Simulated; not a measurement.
# V_C in K2PdC2 (P-3m1): charge-transition levels and formation energies

Wanted: the transition levels of a vacancy in K2PdC2 (P-3m1), from a cell of 60 host atoms with 1 C taken out.

Main program and level: unnamed code; place-levels on PBEsol runs: charge-transition levels and formation energies with image-charge correction and potential alignment at the atomic sites.

## (1) The starting structure

The cell holds 59 atoms: 24 K, 12 Pd and 23 C. Its edges and angles: a = 10.174 Å, b = 15.261 Å, c = 10.454 Å, α = 90.0°, β = 90.0°, γ = 120.0°. It derives from K2PdC2 (space group P-3m1). Nearest the centre at fractional (0.500, 0.667, 0.311): C54 at 1.27 Å, Pd57 at 1.98 Å, K21 at 2.98 Å, K11 at 2.98 Å, K51 at 2.98 Å, Pd53 at 3.25 Å, K42 at 3.44 Å, K52 at 3.44 Å.

Structure file:

```xyz
59
Lattice="10.1739 0.0000 0.0000 -7.6304 13.2163 0.0000 0.0000 0.0000 10.4545" Properties=species:S:1:pos:R:3 pbc="T T T"
K     2.5435    1.4685    3.7628
K     0.0000    2.9369    1.4645
Pd    0.0000    0.0000    0.0000
C     0.0000    0.0000    3.2486
C     0.0000    0.0000    1.9786
K     2.5435    1.4685    8.9900
K     0.0000    2.9369    6.6917
Pd    0.0000    0.0000    5.2272
C     0.0000    0.0000    8.4759
C     0.0000    0.0000    7.2059
K     0.0000    5.8739    3.7628
K    -2.5435    7.3424    1.4645
Pd   -2.5435    4.4054    0.0000
C    -2.5435    4.4054    3.2486
C    -2.5435    4.4054    1.9786
K     0.0000    5.8739    8.9900
K    -2.5435    7.3424    6.6917
Pd   -2.5435    4.4054    5.2272
C    -2.5435    4.4054    8.4759
C    -2.5435    4.4054    7.2059
K    -2.5435   10.2793    3.7628
K    -5.0869   11.7478    1.4645
Pd   -5.0869    8.8108    0.0000
C    -5.0869    8.8108    3.2486
C    -5.0869    8.8108    1.9786
K    -2.5435   10.2793    8.9900
K    -5.0869   11.7478    6.6917
Pd   -5.0869    8.8108    5.2272
C    -5.0869    8.8108    8.4759
C    -5.0869    8.8108    7.2059
K     7.6304    1.4685    3.7628
K     5.0869    2.9369    1.4645
Pd    5.0869    0.0000    0.0000
C     5.0869    0.0000    3.2486
C     5.0869    0.0000    1.9786
K     7.6304    1.4685    8.9900
K     5.0869    2.9369    6.6917
Pd    5.0869    0.0000    5.2272
C     5.0869    0.0000    8.4759
C     5.0869    0.0000    7.2059
K     5.0869    5.8739    3.7628
K     2.5435    7.3424    1.4645
Pd    2.5435    4.4054    0.0000
C     2.5435    4.4054    3.2486
C     2.5435    4.4054    1.9786
K     5.0869    5.8739    8.9900
K     2.5435    7.3424    6.6917
Pd    2.5435    4.4054    5.2272
C     2.5435    4.4054    8.4759
C     2.5435    4.4054    7.2059
K     2.5435   10.2793    3.7628
K     0.0000   11.7478    1.4645
Pd    0.0000    8.8108    0.0000
C     0.0000    8.8108    1.9786
K     2.5435   10.2793    8.9900
K     0.0000   11.7478    6.6917
Pd    0.0000    8.8108    5.2272
C     0.0000    8.8108    8.4759
C     0.0000    8.8108    7.2059
```

The host's dielectric constants go in as inputs: (3.61, 3.61, 9.37) for the electrons alone, (6.18, 6.18, 20.91) with the ions, computed on the host (DFPT, PBEsol).

The cell's shortest repeat is 10.2 Å.

## (2) What was run first

Levels follow from differences of total energies between charge states, each relaxed by itself.

The atoms start from small random displacements. Forces are taken at one point at (¼, ¼, ¼). The cell holds 1 electron more than the neutral one, with a uniform background that keeps it neutral on the whole. The electron count is odd, so at least one spin is unpaired; this run locks the moment at 1 μB.

One state's input; the others differ in charge, spin, start and seed, and in occupations where the table says so.

Input file qm1_M1.relax/input.yaml:

```yaml
crystal:
  lattice:
    - [5.08693796, -3.0e-08, 0.0]
    - [-2.54346896, 4.40541752, 0.0]
    - [0.0, 0.0, 5.22724603]
  atoms:
    - { symbol: K, position: [0.66666667, 0.33333333, 0.71983697] }
    - { symbol: K, position: [0.33333333, 0.66666667, 0.28016303] }
    - { symbol: Pd, position: [0.0, 0.0, 0.0] }
    - { symbol: C, position: [0.0, 0.0, 0.62147987] }
    - { symbol: C, position: [0.0, 0.0, 0.37852013] }
  supercell: [2, 3, 2]
  defects: [{ vacancy: 53 }]
total_charge: -1
basis:
  ecutwfc: 420
  xc_grid: 2
hamiltonian:
  xc: pbesol
kpoints:
  mp_grid: { grid: [1, 1, 1], shift: [0.25, 0.25, 0.25] }
magnetization:
  spin_polarized: true
  initial_magnetization: 1
  spin_locking: { lock_magnetization: hard }
scf:
  occupations: { method: fixed }
  max_iter: 100
output:
  forces: true
  charged_corrections: { epsilon: [3.61, 3.61, 9.37], static_epsilon: [6.18, 6.18, 20.91] }
relax:
  f_tol: 0.02
  max_steps: 80
  random_displacement: { seed: 361 }
checkpoint:
  write: "../qm1_M1.relax.run"
  compress: false
  write_wavefunctions: true
  write_every: 100000
```

Command:

```console
$ dft run input.yaml --threads 4 --pin off --max-ram 6594MiB --backend cpu --events-out ev --progress --plain --runs-dir out
```

The run of this state that the levels use, under PBEsol:

Input file qm1_M1.point/input.yaml:

```yaml
crystal:
  checkpoint: "../qm1_M1.relax.run"
  host: checkpoint
total_charge: -1
basis:
  ecutwfc: 420
  xc_grid: 2
hamiltonian:
  xc: pbesol
kpoints:
  mp_grid: { grid: [1, 1, 1], shift: [0.25, 0.25, 0.25] }
magnetization:
  spin_polarized: true
  initial_magnetization: 1
  spin_locking: { lock_magnetization: hard }
scf:
  occupations: { method: fixed }
  max_iter: 100
output:
  forces: true
  eigenvalues: true
  charged_corrections:
    epsilon: [3.61, 3.61, 9.37]
    static_epsilon: [6.18, 6.18, 20.91]
    defect_position: [0.5, 0.666667, 0.310098]
  eigenstates: { localisation: true }
  populations: true
  efg: {}
checkpoint:
  read: "../qm1_M1.relax.run"
  write: "../qm1_M1.point.run"
  compress: false
  write_wavefunctions: false
  write_every: 100000
```

Relaxations under PBEsol at one point at (¼, ¼, ¼); times on 4 threads of Arm Neoverse V2, shared host:

| charge | moment (μB) | occupations | outcome | steps | largest displacement against the far atoms (Å) | time |
| --- | --- | --- | --- | --- | --- | --- |
| −1 | 1 | fixed | converged | 6 | 0.31 | 6.4 min |
| 0 | 0 | fixed | converged | 6 | 0.29 | 3.4 min |
| +1 | 1 | fixed | converged | 7 | 0.20 | 8.7 min |
| +2 | 0 | fixed | converged | 7 | 0.17 | 3.5 min |

Single points under PBEsol at one point at (¼, ¼, ¼); times on 4 threads of Arm Neoverse V2, shared host:

| charge | moment (μB) | occupations | outcome | time |
| --- | --- | --- | --- | --- |
| −1 | 1 | fixed | converged | 41 s |
| 0 | 0 | fixed | converged | 26 s |
| +1 | 1 | fixed | converged | 44 s |
| +2 | 0 | fixed | converged | 28 s |

Distances (Å) from the ideal centre to the nearest atoms after relaxation with PBEsol:

| charge | moment (μB) | 1. | 2. | 3. | 4. | 5. | 6. |
| --- | --- | --- | --- | --- | --- | --- | --- |
| −1 | 1 | C 0.96 | Pd 1.93 | K 2.80 | K 2.85 | K 2.85 | Pd 2.97 |
| 0 | 0 | C 1.04 | Pd 1.99 | K 2.87 | K 2.89 | K 2.89 | Pd 2.97 |
| +1 | 1 | C 1.17 | Pd 2.00 | K 2.98 | K 2.98 | K 3.00 | Pd 3.06 |
| +2 | 0 | C 1.30 | Pd 1.99 | K 3.04 | K 3.05 | K 3.06 | Pd 3.14 |

## (3) Levels against the band edges, PBEsol

A charged cell interacts with its images and the background, and its potential has another zero than the host's. place-levels removes the first by a point-charge model, screened by the static dielectric constant since the ions have relaxed around the charge, and the second by comparing potentials at atoms far from the defect.

The host is a run of the defect-free crystal in the same cutoffs, grids and k-points, so that basis and sampling errors cancel in part in the differences. The host is run in a cell of 5 atoms on a matching mesh. Its band edges are searched through the zone by a band path, so the gap is smaller than, or equal to, that on the mesh. Chemical potentials are energies per atom of C (diamond), run with the same functional and cutoff. Carbon is taken as diamond, which semilocal functionals can put about 0.1 eV an atom over graphite.

Input file levels.point.yaml:

```yaml
host:
  run: host.point.run
states: [qm1_M1.point.run, q0.point.run, qp1_M1.point.run, qp2.point.run]
geometry_from:
  qm1_M1.point.run: qm1_M1.relax.run
  q0.point.run: q0.relax.run
  qp1_M1.point.run: qp1_M1.relax.run
  qp2.point.run: qp2.relax.run
  host.point.run: host.relax.run
chemical_potentials:
  C:
    energy: -246.667945
    dataset: <sha256 of the dataset>
```

Command:

```console
$ dft place-levels levels.point.yaml -- --threads 4 --pin off --max-ram 6594MiB
```

Numbers of over 12 decimals in the logs are rounded to 6 here.

Log:

```text
[... repeated set-up lines and file paths are left out, and long positions are rounded to six places ...]
(+2/+1) 0.000 eV above the valence edge (-0.440 eV without the band-filling correction), 1.341 eV under the conduction edge
(+1/0) 0.542 eV above the valence edge, 0.799 eV under the conduction edge
(0/-1) 1.001 eV above the valence edge, 0.339 eV under the conduction edge
formation energy of charge +2: +3.963 eV with the Fermi level at the valence edge
formation energy of charge +1: +3.963 eV with the Fermi level at the valence edge
formation energy of charge 0: +4.504 eV with the Fermi level at the valence edge
formation energy of charge -1: +5.506 eV with the Fermi level at the valence edge
  edges by pbesol, gap 1.341 eV; the host is sampled to repeats of 14.59 Å
  the defect's cells are sampled to repeats of 14.59 Å, like sampling
  charge +2: -124940.8157 eV with its correction of +0.181 eV, at epsilon [6.18, 6.18, 20.91], aligned at sites: -0.2177 eV, mean over 46 atomic sites at or beyond 5.09 Å from the host's site at [0.5000, 0.6667, 0.3108] by the defect at [0.5000, 0.6667, [...]
  charge +1: -124936.1937 eV with its correction of +0.022 eV, at epsilon [6.18, 6.18, 20.91], aligned at sites: -0.1318 eV, mean over 46 atomic sites at or beyond 5.09 Å from the host's site at [0.5000, 0.6667, 0.3108] by the defect at [0.5000, 0.6667, [...]
  charge 0: +0.000 eV for its dipole among its images, -0.000 omitted
  charge -1: -124924.5266 eV with its correction of +0.235 eV, at epsilon [6.18, 6.18, 20.91], aligned at sites: -0.0814 eV, mean over 46 atomic sites at or beyond 5.09 Å from the host's site at [0.5000, 0.6667, 0.3108] by the defect at [0.5000, 0.6667, [...]
  of states[3] (qp2.point.run): how wide its charge is, is not read beside other atoms or cores, and a band state would take no correction. [...]
  of states[2] (qp1_M1.point.run): how wide its charge is, is not read beside other atoms or cores, and a band state would take no correction. [...]
  of states[0] (qm1_M1.point.run): how wide its charge is, is not read beside other atoms or cores, and a band state would take no correction. [...]
```

The job ended after 0.2 s (4 threads of Arm Neoverse V2, shared host).

Levels between the charges placed, in eV above the valence top:

|  | gap (eV) | (+2/+1) | (+1/0) | (0/−1) |
| --- | --- | --- | --- | --- |
| PBEsol | 1.34 | 0.00 | 0.54 | 1.00 |

Corrections by state:

| charge | moment (μB) | image terms and alignment (eV) | band filling (eV) | ε used | over the lowest of its charge, as the program ranks them, band filling apart (eV) |
| --- | --- | --- | --- | --- | --- |
| +2 | 0.0 | 0.181 | -0.440 | principal values (6.18, 6.18, 20.91) | 0.000 |
| +1 | 1.0 | 0.022 | - | principal values (6.18, 6.18, 20.91) | 0.000 |
| 0 | 0.0 | 0.000 | - | - | 0.000 |
| −1 | 1.0 | 0.235 | - | principal values (6.18, 6.18, 20.91) | 0.000 |

From the program's caveats on the states, each cut to its opening words:

- charge +2, +1 (1 μB), −1 (1 μB): how wide its charge is, is not read beside other atoms or cores, and a band state would take no correction
- charge +2: a band-filling correction moves a carrier to the host's band edge, which changes its energy by -0.440 eV
- charge +2: the far atoms show a dipole or second moment of the defect's charge, for which the correction takes or leaves out 0.144 eV: further moments aren't read, and [...]
- charge +2: its displacements don't fall off away from the defect: farther atoms stand 0.025 Å off the host's places
- charge +1 (1 μB): the far atoms show a dipole or second moment of the defect's charge, for which the correction takes or leaves out 0.06 eV: further moments aren't read, and the [...]
- charge −1 (1 μB): its displacements don't fall off away from the defect: farther atoms stand 0.035 Å off the host's places

Chemical potentials of the elements' reference phases, run alike. Formation energy by charge state (elemental references; gap 1.34 eV):

| charge | at valence top (eV) | at conduction bottom (eV) | correction included (eV) |
| --- | --- | --- | --- |
| +2 | 3.96 | 6.64 | -0.26 |
| +1 | 3.96 | 5.30 | 0.02 |
| 0 | 4.50 | 4.50 | 0.00 |
| −1 | 5.51 | 4.17 | 0.24 |

```csv
Fermi level (eV),lowest formation energy (eV)
0.00,3.96
0.12,4.08
0.24,4.21
0.37,4.33
0.49,4.45
0.61,4.50
0.73,4.50
0.85,4.50
0.98,4.50
1.10,4.41
1.22,4.29
1.34,4.17
```

The lowest state changes at 0.00 eV (+2/+1), 0.54 eV (+1/0) and 1.00 eV (0/−1) above the valence top.

## (4) Another choice

The levels are placed again with one choice changed, to see how much they rest on it.

levels.try0.yaml is levels.point.yaml with these lines changed:

```diff
+epsilon: [3.61, 3.61, 9.37]
+static_epsilon: [3.61, 3.61, 9.37]
```

Command:

```console
$ dft place-levels levels.try0.yaml -- --threads 4 --pin off --max-ram 6594MiB
```

Log:

```text
[...]
(+1/0) 0.436 eV above the valence edge, 0.904 eV under the conduction edge
(0/-1) 1.104 eV above the valence edge, 0.237 eV under the conduction edge
formation energy of charge +2: +4.068 eV with the Fermi level at the valence edge
formation energy of charge +1: +4.068 eV with the Fermi level at the valence edge
formation energy of charge 0: +4.504 eV with the Fermi level at the valence edge
formation energy of charge -1: +5.608 eV with the Fermi level at the valence edge
  edges by pbesol, gap 1.341 eV; the host is sampled to repeats of 14.59 Å
[... the lines on each state left out ...]
```

It took 0.19 s on 4 threads of Arm Neoverse V2, shared host.

The change: the electronic dielectric constant for relaxed ions.

Levels in eV above the valence top; the changed ones are not the defect's:

|  | gap (eV) | (+2/+1) | (+1/0) | (0/−1) |
| --- | --- | --- | --- | --- |
| changed | 1.34 | 0.00 | 0.44 | 1.10 |
| as set up | 1.34 | 0.00 | 0.54 | 1.00 |

The largest shift is 0.11 eV, band-filling terms included.

## (5) A changed set-up

The levels are placed again with one choice changed, to see how much they rest on it.

levels.try1.yaml is levels.point.yaml with these lines changed:

```diff
+epsilon: 6.6
+static_epsilon: 12.34
```

Command:

```console
$ dft place-levels levels.try1.yaml -- --threads 4 --pin off --max-ram 6594MiB
```

Log:

```text
[...]
(+1/0) 0.470 eV above the valence edge, 0.870 eV under the conduction edge
(0/-1) 0.994 eV above the valence edge, 0.347 eV under the conduction edge
formation energy of charge +2: +4.034 eV with the Fermi level at the valence edge
formation energy of charge +1: +4.034 eV with the Fermi level at the valence edge
formation energy of charge 0: +4.504 eV with the Fermi level at the valence edge
formation energy of charge -1: +5.498 eV with the Fermi level at the valence edge
  edges by pbesol, gap 1.341 eV; the host is sampled to repeats of 14.59 Å
[... the lines on each state left out ...]
```

It took 0.2 s on 4 threads of Arm Neoverse V2, shared host.

The change: single dielectric constants in place of the tensors, a third over their means.

Levels in eV above the valence top; the changed ones are not the defect's:

|  | gap (eV) | (+2/+1) | (+1/0) | (0/−1) |
| --- | --- | --- | --- | --- |
| changed | 1.34 | 0.00 | 0.47 | 0.99 |
| as set up | 1.34 | 0.00 | 0.54 | 1.00 |

The largest shift is 0.07 eV, band-filling terms included.

## (6) What came out

| Property | Result |
| --- | --- |
| gap of the host | 1.34 eV (PBEsol) |
| level (plus 2/plus 1) | 0.00 eV above the valence top (-0.44 eV above the valence top without the band-filling term) |
| level (plus 1/0) | 0.54 eV above the valence top |
| level (0/minus 1) | 1.00 eV above the valence top |
| lowest of the charges placed, just above the valence top (0.02 eV) | +1 |
| lowest of the charges placed, just below the conduction bottom (0.02 eV) | −1 |
| lowest formation energy at mid-gap of the charges run, elemental references | 4.50 eV |

What this shows: Of the charges placed (−1, 0, +1 and +2), the lowest changes at 0.54 eV (+1/0) and 1.00 eV (0/−1) above the valence top, in a gap of 1.34 eV. Charges below −1 were not placed, so these runs say nothing of levels that involve them. States placed: +2 at 0 μB; +1 at 1 μB; 0 at 0 μB; −1 at 1 μB. Other spin states or structures, where not listed, weren't placed. The program finds carriers beyond a band edge of the host and adds a band-filling term at charge +2 (-0.44 eV); steps to such a charge show no bound level, and a defect level inside a band would be read the same way. Charge 0 and +2 ran without spin polarisation alone, with filled and empty levels under 1 eV apart; a triplet, if lower, would move its levels. Limits: one k-point off the zone centre stands for the whole zone; PBEsol makes the gap too small and tends to spread out bound carriers; spin–orbit coupling, which can matter with heavy atoms, is left out.

[Logs are printed without paths, hosts, clocks, repeated set-up lines and the standing remarks that a program may print on its own settings, such as how far it seeks lower states.]

[Hosts, paths, dates, database ids (printed as entryN), source tags and the programs' standing remarks are cut or masked in the printed files.]

[Where a table of states has a column of steps, it counts the stored structures, which are thinned; the runs took as many ionic steps or more.]

[A defect's name tells the site on which it was built; relaxed atoms can leave that site.]

[For some hosts the program warned that the k-mesh of the response run may be too coarse for force constants and the static dielectric constant; such warnings are not shown here.]
